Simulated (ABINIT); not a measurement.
Planning a run of ABINIT 10.8.3 on SnS2 (Berndtite-2T). The input:

```
acell 3*1.0 Angstrom
rprim 
  3.639000000016 -0.000000000004 0.000000000000
  -1.819500000005 3.151466444388 0.000000000000
  0.000000000000 0.000000000000 5.868000000000
ntypat 2
znucl 50 16
natom 3
typat 1 2 2
xred 
  0.000000000000 0.000000000000 0.000000000000
  0.333333333333 0.666666666667 0.250000000000
  0.666666666667 0.333333333333 0.750000000000
pp_dirpath "pseudos"
pseudos "Sn.upf, S.upf"
ecut 38
ngkpt 3 3 2
nshiftk 1
shiftk 0 0 0
kptopt 1
chksymbreak 0
istwfk *1
occopt 1
irdwfk 1
optdriver 3
nband 143
ecuteps 6.1
inclvkb 2
awtr 1
symchi 1
irdqps 1
gwcalctyp 28
nqptdm 5
qptdm 
  0.3333333333 0.0000000000 0.0000000000
  0.3333333333 0.3333333333 0.0000000000
  0.0000000000 0.0000000000 0.5000000000
  0.3333333333 0.0000000000 0.5000000000
  0.3333333333 0.3333333333 0.5000000000
indata_prefix "in"
outdata_prefix "out"
tmpdata_prefix "tmp"
```

The database entry behind the starting cell differs from later determinations by our own check (c about 0.5 % short), so it need not match the best structure at ambient conditions.

```sh
OMP_NUM_THREADS=1 mpirun -n 4 abinit run.abi > log; mrgscr < mrgscr.stdin
```

Question: Estimate wall time and host memory on 4 MPI ranks of Arm Neoverse V1, shared host.

It took 22 s; on shared hardware allow 11 s to 43 s. Peak host memory was 0.82 GiB.

[Paths, hosts, dates, memory and timing lines, banners, echoed tables and standing remarks are left out of the program output.]

[Logs are printed without paths, hosts, clocks, repeated set-up lines and the standing remarks that a program may print on its own settings, such as how far it seeks lower states.]

[Runs of the session that timed out or met a known fault of the program may be left out.]

[Hosts, paths, dates, database ids (printed as entryN), source tags and the programs' standing remarks are cut or masked in the printed files.]

[G0W0 gaps are taken among the corrected bands and points alone; a level outside them can change the order at an edge.]

[Where the unnamed code stands beside ABINIT at settings called matched, ABINIT's density can come from a denser mesh and the files from another edition; pairs whose starting gaps differed by over 0.03 eV were left out, so agreement reads better than it is.]
